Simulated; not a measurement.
# BeSe (F-43m): thermal expansion under pressure, part 2 of 4

Wanted: expansion, heat capacity and stiffness of BeSe along isobars.

DFT RPBE, scalar-relativistic, plane waves, PAW.

So far. Step 2 (Probe on a coarse mesh): The start is under 7.6 GPa at this level and looks like an insulator or semiconductor on this mesh.

The database entry behind the starting cell differs from later determinations by our own check (about 1.3 % short), so it need not match the best structure at ambient conditions.

## Step 5: Tight relaxation

The thresholds are tightened for a last relaxation ahead of the phonons, and where mesh or smearing change with them the cell follows.

input.yaml reads:

```yaml
crystal:
  lattice:
    - [0.0, 2.6117445385, 2.6117445385]
    - [2.6117445385, 0.0, 2.6117445385]
    - [2.6117445385, 2.6117445385, 0.0]
  atoms:
    - { symbol: Be, position: [0.0, 0.0, 0.0] }
    - { symbol: Se, position: [0.25, 0.25, 0.25] }
kpoints:
  mp_grid: { grid: [8, 8, 8] }
hamiltonian:
  xc: rpbe
scf:
  occupations: { method: fixed }
output:
  forces: true
  stress: true
  eigenvalues: true
relax:
  adjacent_minimum: "off"
  f_tol: 0.001
  max_steps: 60
  cell: { stress_tol: 0.01 }
```

Command:

```console
$ dft run input.yaml --threads 4 --pin off --max-ram 8192MiB --backend cpu --events-out ev --progress --plain --runs-dir out
```

Numbers of over 12 decimals in the logs are rounded to 6 here.

The program printed:

```text
[...]
Crystal: 2 atoms, lattice volume = 35.631 Å³
Basis set: ecut = 420 eV, 725 PW (Γ), exchange–correlation on 50×50×50 points (8 copies of the dense FFT grid, shifted against one another)
Bands: 13, of which v1, the nominal top of the filled ones, is band 9 counted from 1 (8 counted from 0)
Symmetry: 24 space group operations
[...]
k-points: 29 of 512 (time reversal used)
[...]
k-point 28: bands = [... 5 lower, -5.3275, 2.2499, 2.9371, 3.4249, 12.6747, 13.5392, 13.9562, 14.2594]
--- Relaxed structure (2 steps of the walk, 2 accepted, 1 SCFs on fresh bases) ---
[...]
cell:  # Å, volume = 35.6367 Å³
    - [0, 2.611895, 2.611895]
    - [2.611895, 0, 2.611895]
    - [2.611895, 2.611895, 0]
  atoms:
    - { symbol: Be, position: [0, 0, 0] }
    - { symbol: Se, position: [0.25, 0.25, 0.25] }
[key lines of the parts left out:]
SCF converged after 4 iterations
Free energy (F): -5570.371230 eV
Fermi energy:    6.474516 eV
P = ⅓ Tr σ = 0.0022 GPa (0.022 kbar)
```

Elapsed: 1.3 s, on 4 threads of Intel Xeon Platinum 8488C (Sapphire Rapids), shared host; peak memory 0.38 GiB.

Little changed from the start: no atom moved by 0.005 Å and no cell edge by 0.1 %.

This step gave:

```
pressure          : 0.002219 GPa
gap on the k-mesh : 2.844 eV
```

The residual pressure is 0.0022 GPa, small enough for phonons.

## Step 6: A faulty attempt

This input was changed on purpose, to see how the program answers.

input.yaml reads:

```yaml
crystal:
  lattice:
    - [0.0, 2.6118945372, 2.6118945372]
    - [2.6118945372, 0.0, 2.6118945372]
    - [2.6118945372, 2.6118945372, 0.0]
  atoms:
    - { symbol: Be, position: [0.0, 0.0, 0.0] }
    - { symbol: Se, position: [0.25, 0.25, 0.25] }
kpoints:
  mp_grid: { grid: [8, 8, 8] }
hamiltonian:
  xc: rpbe
scf:
  occupations: { method: fixed }
  max_iter: 80
output:
  eigenvalues: true
phonons:
  method: dfpt
  qmesh: [4, 4, 4]
  thermal_expansion: { pressure: "5 eV" }
```

The program printed:

```text
Error: YAML parse error: error: line 21 column 34: expected [pressure], got [energy] (`eV`)
  --> <input>:21:34
   |
19 |   method: dfpt
20 |   qmesh: [4, 4, 4]
21 |   thermal_expansion: { pressure: "5 eV" }
   |                                  ^ expected [pressure], got [energy] (`eV`)
```

It took 0.03 s on 4 threads; peak memory 0.03 GiB.

The input was rejected at the start.

The program's message: “Error: YAML parse error: error: line 21 column 34: expected [pressure], got [energy] (`eV`)
  --> <input>:21:34
   |
19 |   method: dfpt
20 |   qmesh: [4, 4, 4]
21 |   thermal_expansion: { pressure: " …”

The fault put into the input: a pressure in the wrong unit.

## Step 7: Relaxation under pressure, pressure 5 GPa

The study at pressure needs a start near its own equilibrium, so the cell is first relaxed to that pressure.

input.yaml, the sections that differ from step 6:

```yaml
scf:
  occupations: { method: fixed }
output:
  forces: true
  stress: true
  eigenvalues: true
relax:
  adjacent_minimum: "off"
  f_tol: 0.001
  max_steps: 60
  cell: { stress_tol: 0.05, p_target: 5.0 }
# crystal, kpoints, hamiltonian: as in step 6
# phonons: removed
```

The program printed:

```text
[...]
Crystal: 2 atoms, lattice volume = 35.637 Å³
Basis set: ecut = 420 eV, 725 PW (Γ), exchange–correlation on 50×50×50 points (8 copies of the dense FFT grid, shifted against one another)
Bands: 13, of which v1, the nominal top of the filled ones, is band 9 counted from 1 (8 counted from 0)
Symmetry: 24 space group operations
[...]
k-points: 29 of 512 (time reversal used)
[...]
k-point 28: bands = [... 5 lower, -4.6985, 2.8068, 3.4205, 3.9410, 13.5406, 14.5668, 14.7679, 15.4304]
--- Relaxed structure (3 steps of the walk, 3 accepted, 1 SCFs on fresh bases) ---
[...]
cell:  # Å, volume = 33.4656 Å³
    - [0, 2.557738, 2.557738]
    - [2.557738, 0, 2.557738]
    - [2.557738, 2.557738, 0]
  atoms:
    - { symbol: Be, position: [0, 0, 0] }
    - { symbol: Se, position: [0.25, 0.25, 0.25] }
[key lines of the parts left out:]
SCF converged after 5 iterations
Free energy (F): -5570.338913 eV
Fermi energy:    7.284735 eV
P = ⅓ Tr σ = 5.0183 GPa (50.183 kbar)
```

The job ended after 1.8 s (4 threads; peak memory 0.39 GiB; 5.7 s of CPU time).

The steps of the relaxation:

```
step  energy less that of the first step (eV)  largest force component (eV/Å)  pressure (GPa)  volume (Å³)
   1                                   0.0000                          0.0000            0.00        35.64
   2                                   0.0290                          0.0000            4.75        33.57
   3                                   0.0322                          0.0000            5.02        33.47
  4*                                   0.0323                          0.0000            5.02        33.47
```

Relaxation steps marked * repeat the geometry before them on a plane-wave basis chosen anew for their cell, so energy and pressure can jump there.

The run keeps the 24 symmetry operations that it works with, so distortions that break them were not tested.

```
conventional cell, symmetrised  before  after  change
                         a (Å)   5.224  5.115  -2.1 %
                         b (Å)   5.224  5.115  -2.1 %
                         c (Å)   5.224  5.115  -2.1 %
              volume (Å³/atom)   17.82  16.73  -6.1 %
```

Final coordinates:

```
Be Se
1.0
     0.00000    2.55774    2.55774
     2.55774    0.00000    2.55774
     2.55774    2.55774    0.00000
Be Se
1 1
Cartesian
  0.0000 0.0000 0.0000
  1.2789 1.2789 1.2789
```

This step gave:

* pressure: 5.018 GPa
* gap on the k-mesh: 2.704 eV
* volume per atom: 16.73 Å³

The cell shrank by 6.1 % in volume.

## Step 8: The quasi-harmonic study, pressure 5 GPa

Thermal expansion follows from how the free energy of the vibrations (and of the electrons in a metal) changes with strain, so the program makes strained cells, their phonons and a fit in one run.

input.yaml reads:

```yaml
crystal:
  lattice:
    - [0.0, 2.5577376473, 2.5577376473]
    - [2.5577376473, 0.0, 2.5577376473]
    - [2.5577376473, 2.5577376473, 0.0]
  atoms:
    - { symbol: Be, position: [0.0, 0.0, 0.0] }
    - { symbol: Se, position: [0.25, 0.25, 0.25] }
kpoints:
  mp_grid: { grid: [8, 8, 8] }
hamiltonian:
  xc: rpbe
scf:
  occupations: { method: fixed }
output:
  eigenvalues: true
phonons:
  method: dfpt
  qmesh: [4, 4, 4]
  temperatures: { t_max: 800.0, t_step: 50 }
  thermal_expansion: { pressure: 5.0 }
```

The program printed:

```text
Warning: phonons: the dynamical matrix that this run interpolates holds no multipole term above the dipole-dipole one, and a site of this crystal is no centre of inversion, so its interpolated transverse optical and acoustic branches and sound speeds can stay off near Gamma, and the density of states and the thermodynamics with them. What a run solves at a wave vector of phonons.qpoints, Gamma apart, where the deck admits one, is free of this, and under fd what a larger phonons.supercell samples
[...]
Crystal: 2 atoms, lattice volume = 33.466 Å³
Basis set: ecut = 487.2 eV, 869 PW (Γ), exchange–correlation on 54×54×54 points (8 copies of the dense FFT grid, shifted against one another)
Bands: 13, of which v1, the nominal top of the filled ones, is band 9 counted from 1 (8 counted from 0)
Symmetry: 24 space group operations
[...]
k-points: 29 of 512 (time reversal used)
[...]
SCF iter   1: F=—  HF=-5570.339082 eV  |F-HF|=—  |Δ(HF+E_count)|=         —  Δρ=1.68e-3  dr2=4.71e-4  ethr=1.77e-3  ⟨swp⟩=5.0  Hψ=1977  notcnv=0  defer=49
[...]
SCF iter   8: F=-5570.339298 eV  HF=-5570.339298 eV  |F-HF|=1.82e-12  |Δ(HF+E_count)|=  1.82e-11  Δρ=5.61e-8  dr2=1.32e-12  ethr=1.00e-12  ⟨swp⟩=6.6  Hψ=2008  notcnv=0
SCF 1 converged in 8 iterations: F = -5570.339298 eV  dr2 = 1.32e-12
[...]
relax step   1: F+E_penalty+E_count = -5570.33929783 eV  Δ(F+E_penalty+E_count) = +0.000e0 eV  max|allowed force component| = 1.729e-16 eV/Å  Δτ_max = 0.0000 Å  (8 SCF iters, accepted)
SCF converged after 8 iterations
Free energy (F): -5570.339298 eV
[...]
Internal energy: -5570.339298 eV  (E = F + TS)
E sigma→0 (E₀):  -5570.339298 eV
Fermi energy:    7.284685 eV
[...]
--- Stress (GPa, compression-positive) ---
        5.017697       0.000000      -0.000000
        0.000000       5.017697       0.000000
       -0.000000       0.000000       5.017697
  P = ⅓ Tr σ = 5.0177 GPa (50.177 kbar)
--- Band table (eV; the first three rows and the last of 29) ---
  k-point 0: bands = [... 5 lower, -6.5982, 7.2847, 7.2847, 7.2847, 11.9142, 12.3519, 12.3519, 12.3519]
  k-point 1: bands = [... 5 lower, -6.4409, 5.9670, 7.0695, 7.0695, 12.0220, 12.7085, 12.7085, 13.5930]
  k-point 2: bands = [... 5 lower, -6.0119, 3.8486, 6.6472, 6.6472, 11.9123, 13.2634, 13.2634, 15.8414]
  k-point 28: bands = [... 5 lower, -4.6985, 2.8068, 3.4205, 3.9409, 13.5405, 14.5664, 14.7676, 15.4304]
── thermal expansion: 3 new cells, 3 in all ──
thermal expansion: relaxation of cell 2
thermal expansion: relaxation of cell 3
── thermal expansion: 2 new cells, 5 in all ──
thermal expansion: relaxation of cell 4
thermal expansion: lower-state search of cell 4
thermal expansion: phonons of cell 4
thermal expansion: relaxation of cell 5
thermal expansion: phonons of cell 5
── thermal expansion: 6 new cells, 11 in all ──
thermal expansion: relaxation of cell 6
thermal expansion: relaxation of cell 7
thermal expansion: relaxation of cell 8
thermal expansion: relaxation of cell 9
thermal expansion: relaxation of cell 10
thermal expansion: relaxation of cell 11
thermal expansion: phonons of cell 6
thermal expansion: phonons of cell 7
thermal expansion: phonons of cell 8
--- Relaxed structure (1 steps of the walk, 1 accepted, 0 SCFs on fresh bases) ---
  F+E_penalty+E_count = -5570.33929783 eV   max|allowed force component| = 1.729e-16 eV/Å
  atoms:
    - { symbol: Be, position: [0.0, 0.0, 0.0] }
    - { symbol: Se, position: [0.25, 0.25, 0.25] }
--- Thermal expansion: 11 cells in 3 rounds, 5 GPa ---
  no lower state was reached at cell 4
  without vibrations: a 3.61743, b 3.61743, c 3.61743 Å, V 33.4722 Å³, B 89.48 GPa
  at 0 K: a 3.62720, b 3.62720, c 3.62720 Å, V 33.7442 Å³, B 87.91 GPa
  zero-point expansion: a +0.270, b +0.270, c +0.270, V +0.813 %
      T/K        a/Å        b/Å        c/Å       V/Å³ | expansion of a, b, c, V (1e-6/K)   | that of V in the mean from 25 °C | C_P, C_V (J/mol K of the cell) | B_T, B_S (GPa)
     0.00    3.62720    3.62720    3.62720    33.7442 |    0.00    0.00    0.00    0.00 |    8.44 |     0.000     0.000 |    87.91    87.91
   100.00    3.62737    3.62737    3.62737    33.7491 |    1.41    1.41    1.41    4.22 |   11.98 |    17.929    17.926 |    87.79    87.81
   200.00    3.62839    3.62839    3.62839    33.7773 |    4.18    4.18    4.18   12.54 |   15.68 |    31.446    31.390 |    87.27    87.43
   298.15    3.63025    3.63025    3.63025    33.8294 |    6.10    6.10    6.10   18.29 |       - |    39.257    39.081 |    86.51    86.90
   350.00    3.63146    3.63146    3.63146    33.8633 |    6.74    6.74    6.74   20.22 |   19.32 |    41.765    41.514 |    86.07    86.59
   450.00    3.63407    3.63407    3.63407    33.9364 |    7.56    7.56    7.56   22.69 |   20.83 |    44.860    44.456 |    85.19    85.96
   550.00    3.63692    3.63692    3.63692    34.0163 |    8.08    8.08    8.08   24.25 |   21.94 |    46.686    46.127 |    84.28    85.30
   650.00    3.63993    3.63993    3.63993    34.1009 |    8.45    8.45    8.45   25.34 |   22.81 |    47.864    47.149 |    83.36    84.62
   750.00    3.64306    3.64306    3.64306    34.1889 |    8.73    8.73    8.73   26.18 |   23.52 |    48.686    47.814 |    82.42    83.93
   800.00    3.64466    3.64466    3.64466    34.2340 |    8.85    8.85    8.85   26.54 |   23.83 |    49.013    48.061 |    81.95    83.58
  the static fit leaves 0.000 meV an atom of the energies and, of the stresses, 0.000 GPa of each cell's largest along a strain (root mean squares over the cells), whose Pulay part it has at -0.004 GPa
  vibrations' free energy: its fit leaves 0.0000 meV an atom at the most
  the electrons' free energy at temperature is not in it: every band gap is over 0.83 eV
  free energies summed between the sampled wave vectors
  estimated error of the fitted expansion in any direction: up to 0.029e-6/K, at 800 K (an estimate, not a bound: it was exceeded on models of known expansion)
  by sums over the sampled wave vectors an expansion of the volume parts by up to 0.45e-6/K
  by a static energy of one degree less an expansion of the volume parts by up to 0.01e-6/K
  band gaps on the cells' k-points are 2.631 to 2.809 eV
```

It took 5.3 min on 4 threads; peak memory 1 GiB.

Numbers from this step:

- gap on the k-mesh: 2.703 eV
- volume expansion coefficient at 298 K: 18.29 1e-6/K
- C_P at 298 K: 19.63 J/mol-atom/K
- entropy at 298 K: 21.31 J/mol-atom/K
- isothermal bulk modulus at 298 K: 86.51 GPa
- Grüneisen parameter at 298 K: 0.8250
- volume at 298 K: 16.91 Å³/atom
- principal linear expansion coefficients at 298 K: 6.098, 6.098, 6.098 1e-6/K

Strained cells of the study; zero-point energy where phonons were solved; the pressures are stresses at a fixed cutoff and can carry an offset from the finite basis. Expansion cells, by row:

```
cell  |a| (Å)  |b| (Å)  |c| (Å)  V (Å³/atom)  E - E_lowest (meV/atom)  pressure, compression positive (GPa)  gap (eV)  zero-point energy (meV/atom)
   1    3.617    3.617    3.617        16.73                    15.08                                 5.014     2.703                             -
   2    3.646    3.646    3.646        17.14                    5.041                                 2.965     2.759                             -
   3    3.588    3.588    3.588        16.34                    30.17                                  7.25     2.645                             -
   4    3.618    3.618    3.618        16.74                    14.89                                 4.981     2.704                         62.64
   5    3.636    3.636    3.636        16.99                    8.079                                  3.68     2.739                         61.51
   6     3.63     3.63     3.63        16.91                    10.02                                 4.083     2.728                         61.87
   7    3.642    3.642    3.642        17.09                    6.053                                 3.218     2.752                          61.1
   8    3.655    3.655    3.655        17.26                    2.979                                 2.385     2.775                         60.34
   9    3.582    3.582    3.582        16.25                     34.5                                 7.808     2.631                             -
  10      3.6      3.6      3.6        16.49                    23.68                                 6.357     2.668                             -
  11    3.674    3.674    3.674        17.53                        0                                 1.195     2.809                             -
```

Quasi-harmonic; a, b, c are the run's own cell vectors. Expansion, by row:

```
T (K)  a (Å)  b (Å)  c (Å)  alpha (deg)  beta (deg)  gamma (deg)  cell volume (Å³/cell)  alpha_a (1e-6/K)  alpha_b (1e-6/K)  alpha_c (1e-6/K)  alpha_V (1e-6/K)  C_P (J/mol-atom/K)  C_V (J/mol-atom/K)  S (J/mol-atom/K)  B_T (GPa)  B_S (GPa)  Grueneisen  extrapolation  fit error (1e-6/K)
    0  3.627  3.627  3.627           60          60           60                  33.74                 0                 0                 0                 0                   0                   0                 0      87.91      87.91           -              0                   0
   50  3.627  3.627  3.627           60          60           60                  33.74              0.36              0.36              0.36              1.09               3.676               3.676              1.44      87.89      87.89       0.264              0                   0
  100  3.627  3.627  3.627           60          60           60                  33.75              1.41              1.41              1.41              4.22               8.964               8.963              5.78      87.79      87.81        0.42              0                   0
  150  3.628  3.628  3.628           60          60           60                  33.76              2.79              2.79              2.79              8.37               12.68               12.67             10.14      87.58      87.65       0.589              0                   0
  200  3.628  3.628  3.628           60          60           60                  33.78              4.18              4.18              4.18             12.54               15.72                15.7             14.22      87.27      87.43       0.709              0                0.01
  250  3.629  3.629  3.629           60          60           60                   33.8              5.29              5.29              5.29             15.88               18.02               17.96             17.99       86.9      87.17       0.782              0                0.01
298.1   3.63   3.63   3.63           60          60           60                  33.83               6.1               6.1               6.1             18.29               19.63               19.54             21.31      86.51       86.9       0.825              0                0.01
  300   3.63   3.63   3.63           60          60           60                  33.83              6.12              6.12              6.12             18.37               19.68               19.59             21.43       86.5      86.89       0.826              0                0.01
  350  3.631  3.631  3.631           60          60           60                  33.86              6.74              6.74              6.74             20.22               20.88               20.76             24.56      86.07      86.59       0.855              0                0.01
  400  3.633  3.633  3.633           60          60           60                   33.9              7.21              7.21              7.21             21.62               21.77                21.6             27.41      85.64      86.28       0.875              0                0.01
  450  3.634  3.634  3.634           60          60           60                  33.94              7.56              7.56              7.56             22.69               22.43               22.23             30.01      85.19      85.96       0.889              0                0.01
  500  3.635  3.635  3.635           60          60           60                  33.98              7.85              7.85              7.85             23.55               22.94                22.7              32.4      84.74      85.63       0.899              0                0.01
  550  3.637  3.637  3.637           60          60           60                  34.02              8.08              8.08              8.08             24.25               23.34               23.06             34.61      84.28       85.3       0.908              0                0.01
  600  3.638  3.638  3.638           60          60           60                  34.06              8.28              8.28              8.28             24.84               23.67               23.35             36.65      83.82      84.96       0.914              0                0.01
  650   3.64   3.64   3.64           60          60           60                   34.1              8.45              8.45              8.45             25.34               23.93               23.57             38.56      83.36      84.62        0.92              0                0.01
  700  3.641  3.641  3.641           60          60           60                  34.14               8.6               8.6               8.6             25.79               24.15               23.76             40.34      82.89      84.27       0.925              0                0.01
  750  3.643  3.643  3.643           60          60           60                  34.19              8.73              8.73              8.73             26.18               24.34               23.91             42.01      82.42      83.93       0.929              0                0.02
  800  3.645  3.645  3.645           60          60           60                  34.23              8.85              8.85              8.85             26.54               24.51               24.03             43.59      81.95      83.58       0.933              0                0.03
```

[end of part 2 of 4]

[Logs are printed without paths, hosts, clocks, repeated set-up lines and the standing remarks that a program may print on its own settings, such as how far it seeks lower states.]

[Hosts, paths, dates, database ids (printed as entryN), source tags and the programs' standing remarks are cut or masked in the printed files.]

[A step with changed settings may run another functional than the one named; its input shows which.]
